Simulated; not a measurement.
# Magnetic state of NaFeO2 from several starts

Wanted: the moments of NaFeO2 and the energy of each order that was tried.

Method: PBEsol with U = 4.5 eV on Fe d; plane-wave spin-polarised DFT, collinear, default PAW files, self-consistent single point.

Most raw output is cut from this account.

### Step 1. The structure

It takes space group R-3m (No. 166, trigonal). The conventional cell has a = 3.018 Å, b = 3.018 Å, c = 16.011 Å, α = 90.00°, β = 90.00°, γ = 120.00°. Na has 6 O at 2.35 Å nearest. Nearest to Fe lie 6 O at 2.06 Å. Nearest to O lie 3 Fe at 2.06 Å and 3 Na at 2.35 Å. Farther neighbours and most contacts between anions are not listed.

### Step 2. Order 1, typed as ferro +

A self-consistent run from these starting moments shows which magnetic state they lead to.

All moments start parallel, the simplest order.

File input.yaml:

```yaml
crystal:
  lattice:
    - [1.5090029946, 0.8712232851, 5.337054717]
    - [-1.5090029946, 0.8712232851, 5.337054717]
    - [0.0, -1.7424465702, 5.337054717]
  atoms:
    - { symbol: Na, position: [0.0, 0.0, 0.0] }
    - { symbol: Fe, position: [0.5, 0.5, 0.5], spin: 4.0 }
    - { symbol: O, position: [0.76513884, 0.76513884, 0.76513884] }
    - { symbol: O, position: [0.23486116, 0.23486116, 0.23486116] }
magnetization:
  spin_polarized: true
kpoints:
  mp_grid: { grid: [10, 10, 10] }
hamiltonian:
  xc: pbesol
  hubbard: { sites: [{ species: Fe, l: d, u_eff: 4.5 }] }
scf:
  occupations: { method: fermi_dirac, width: 0.05 }
  lower_state_search: "off"
checkpoint:
  write: ground.run
  compress: false
  write_wavefunctions: false
  write_every: 100000
```

Command:

```bash
> dft run input.yaml --threads 4 --pin off --max-ram 8192MiB --backend cpu --events-out ev --progress --plain --runs-dir out
```

Elapsed: 7.2 s, on 4 threads of Arm Neoverse N1, shared host; peak memory 0.49 GiB; 26 s of CPU time.

Site moment by atom:

```
atom  site moment (μB)
 Na1              0.01
 Fe2              3.96
  O3              0.32
  O4              0.32
```

The run ends ferromagnetic, with moments up to 3.96 μB.

### Step 3. Start 2: antiferro q=(1/2,1/2,1/2) +−

Wavevectors q are in fractions of the reciprocal vectors of the first cell as typed.

Opposed moments come next; the k mesh has the same density, so that energies compare.

The cell is doubled to 8 atoms to hold this order.

input.yaml, the sections that differ from step 2:

```yaml
crystal:
  lattice:
    - [3.0180059892, 1.7424465702, 10.674109434]
    - [0.0, 1.7424465702, 10.674109434]
    - [1.5090029946, -0.8712232851, 10.674109434]
  atoms:
    - { symbol: Na, position: [0.0, 0.0, 0.0] }
    - { symbol: Na, position: [0.5, 0.0, 0.0] }
    - { symbol: Fe, position: [0.75, 0.5, 0.5], spin: 4.0 }
    - { symbol: Fe, position: [0.25, 0.5, 0.5], spin: -4.0 }
    - { symbol: O, position: [0.61743058, 0.76513884, 0.76513884] }
    - { symbol: O, position: [0.11743058, 0.76513884, 0.76513884] }
    - { symbol: O, position: [0.88256942, 0.23486116, 0.23486116] }
    - { symbol: O, position: [0.38256942, 0.23486116, 0.23486116] }
kpoints:
  mp_grid: { grid: [5, 10, 10] }
# magnetization, hamiltonian, scf, checkpoint: as in step 2
```

Wall time 9.9 s (4 threads); peak memory 0.98 GiB.

Site moment by atom:

```csv
atom,site moment (μB)
Na1,0.00
Na2,0.00
Fe3,3.95
Fe4,-3.95
O5,-0.31
O6,0.31
O7,-0.31
O8,0.31
```

The run ends antiferromagnetic, with moments up to 3.95 μB, 0.523 meV an atom below the first run in free energy.

### Step 4. Start 3: antiferro q=(0,1/2,1/2) +−

The cell is doubled to 8 atoms to hold this order.

This run holds the same structure in another cell (a 11.229 → 5.614 Å, b 10.815 → 11.229 Å, α 16.0 → 15.6°, β 15.6 → 27.4°, γ 15.6 → 31.2°).

input.yaml, the sections that differ from step 3:

```yaml
crystal:
  lattice:
    - [1.5090029946, 0.8712232851, 5.337054717]
    - [-3.0180059892, 1.7424465702, 10.674109434]
    - [-1.5090029946, -0.8712232851, 10.674109434]
  atoms:
    - { symbol: Na, position: [0.0, 0.0, 0.0] }
    - { symbol: Na, position: [0.0, 0.5, 0.0] }
    - { symbol: Fe, position: [0.5, 0.0, 0.5], spin: 4.0 }
    - { symbol: Fe, position: [0.5, 0.5, 0.5], spin: -4.0 }
    - { symbol: O, position: [0.76513884, 0.0, 0.76513884] }
    - { symbol: O, position: [0.76513884, 0.5, 0.76513884] }
    - { symbol: O, position: [0.23486116, 0.0, 0.23486116] }
    - { symbol: O, position: [0.23486116, 0.5, 0.23486116] }
kpoints:
  mp_grid: { grid: [10, 5, 10] }
# magnetization, hamiltonian, scf, checkpoint: as in step 3
```

The job ended after 27 s (4 threads; peak memory 1.2 GiB).

Site moment by atom:

```csv
atom,site moment (μB)
Na1,0.01
Na2,-0.01
Fe3,3.94
Fe4,-3.94
O5,-0.10
O6,0.10
O7,-0.10
O8,0.10
```

The run ends antiferromagnetic, with moments up to 3.94 μB, 2.16 meV an atom below the first run in free energy.

### Step 5. Order 4, typed as antiferro q=(0,0,1/2) +−

This order needs a doubled cell of 8 atoms.

This run holds the same structure in another cell (b 11.229 → 5.614 Å, c 10.815 → 11.229 Å, α 15.6 → 31.2°, β 27.4 → 31.2°).

input.yaml, the sections that differ from step 4:

```yaml
crystal:
  lattice:
    - [1.5090029946, 0.8712232851, 5.337054717]
    - [-1.5090029946, 0.8712232851, 5.337054717]
    - [0.0, -3.4848931404, 10.674109434]
  atoms:
    - { symbol: Na, position: [0.0, 0.0, 0.0] }
    - { symbol: Na, position: [0.0, 0.0, 0.5] }
    - { symbol: Fe, position: [0.5, 0.5, 0.25], spin: 4.0 }
    - { symbol: Fe, position: [0.5, 0.5, 0.75], spin: -4.0 }
    - { symbol: O, position: [0.76513884, 0.76513884, 0.38256942] }
    - { symbol: O, position: [0.76513884, 0.76513884, 0.88256942] }
    - { symbol: O, position: [0.23486116, 0.23486116, 0.11743058] }
    - { symbol: O, position: [0.23486116, 0.23486116, 0.61743058] }
kpoints:
  mp_grid: { grid: [10, 10, 5] }
# magnetization, hamiltonian, scf, checkpoint: as in step 4
```

The job ended after 23 s (4 threads; peak memory 1.1 GiB; 90 s of CPU time).

The run ends antiferromagnetic, with moments up to 3.94 μB, 2.38 meV an atom below the first run in free energy.

### Step 6. The states side by side

Lowest of the starts tried; no proof of the ground state. Ranking, by row:

| typed order | final state | order kept | energy over the lowest (meV an atom) | energy (meV a magnetic atom) | largest moment (μB) | net moment (μB a cell) | atoms |
| --- | --- | --- | --- | --- | --- | --- | --- |
| antiferro q=(0,0,1/2) +- | antiferromagnetic | yes | 0 | 0 | 3.938 | 0 | 8 |
| antiferro q=(0,1/2,1/2) +- | antiferromagnetic | yes | 0.218 | 0.874 | 3.938 | 0 | 8 |
| antiferro q=(1/2,1/2,1/2) +- | antiferromagnetic | yes | 1.854 | 7.415 | 3.954 | 0 | 8 |
| ferro + | ferromagnetic | yes | 2.377 | 9.508 | 3.955 | 5 | 4 |

### Step 7. Do the couplings give these energies?

Couplings from a run on the lowest state (constrained moments), for some of the shells:

```
 pair  distance (Å)  mean J (meV)  range within the shell (meV)
Fe–Fe          3.02         -1.21                          0.92
Fe–Fe          5.23        -0.273                         0.070
Fe–Fe          5.61       -0.0122                             0
Fe–Fe          6.04        -0.712                         0.062
Fe–Fe          6.37       -0.0987                        0.0075
Fe–Fe          7.05       -0.0330                             0
Fe–Fe          7.98        7.8e-4                             0
Fe–Fe          8.24      -0.00169                             0
```

With E = −Σ J e·e over ordered pairs, summed pair by pair out to 11.63 Å, the orders cost (meV a magnetic atom):

```
                 typed order  self-consistent  from the couplings
    antiferro q=(0,0,1/2) +-              0.0                 0.0
  antiferro q=(0,1/2,1/2) +-              0.9                -2.5
antiferro q=(1/2,1/2,1/2) +-              7.4                 9.1
                     ferro +              9.5                11.3
```

### Step 8. Summary of results

| Quantity | Value |
| --- | --- |
| lowest state found | antiferromagnetic (typed antiferro q=(0,0,1/2) +−) |
| largest site moment in that state | 3.94 μB |
| net moment a cell in that state | 0 μB |
| next state | antiferromagnetic, 0.874 meV a magnetic atom higher |

What this shows: Of the runs that finished, the antiferromagnetic state from the start «antiferro q=(0,0,1/2) +−» lies lowest, with moments up to 3.94 μB, 0.87 meV a magnetic atom below the next, another antiferromagnetic state. The two lowest states lie so close that the mesh, the functional or spin–orbit coupling could swap them. The moments on Fe change by no more than 1 % between the orders, so they keep their size. A coupling run on the lowest state with moments reads a negative rotation (-15 meV a cell at q = (0.30, -0.30, 0.00) of its cell, a point of a coarse mesh), so another order, collinear or not, may lie lower; for orders in the ranking the self-consistent energies outweigh this reading. The couplings rank the orders otherwise than the self-consistent runs; why was not tested.

What this leaves open: Only the starts of this study were tried, which is no proof of the ground state: further patterns and wavevectors are not in the ranking. The cell is a computed entry of a database, at its computed volume; whether it is the phase that this substance takes at low temperature was not checked, so the results belong to this structure alone. The program's own search for lower states was off in the run that this rests on.

[Logs and program files are shortened in this print: banners, set-up blocks, solver, clock and traceback lines can be left out without a mark of their own.]

[Logs are printed without paths, hosts, clocks, repeated set-up lines and the standing remarks that a program may print on its own settings, such as how far it seeks lower states.]

[Hosts, paths, dates, database ids (printed as entryN), source tags and the programs' standing remarks are cut or masked in the printed files.]

[Where a cell is said to come from a database of computed structures, the database is the Materials Project.]
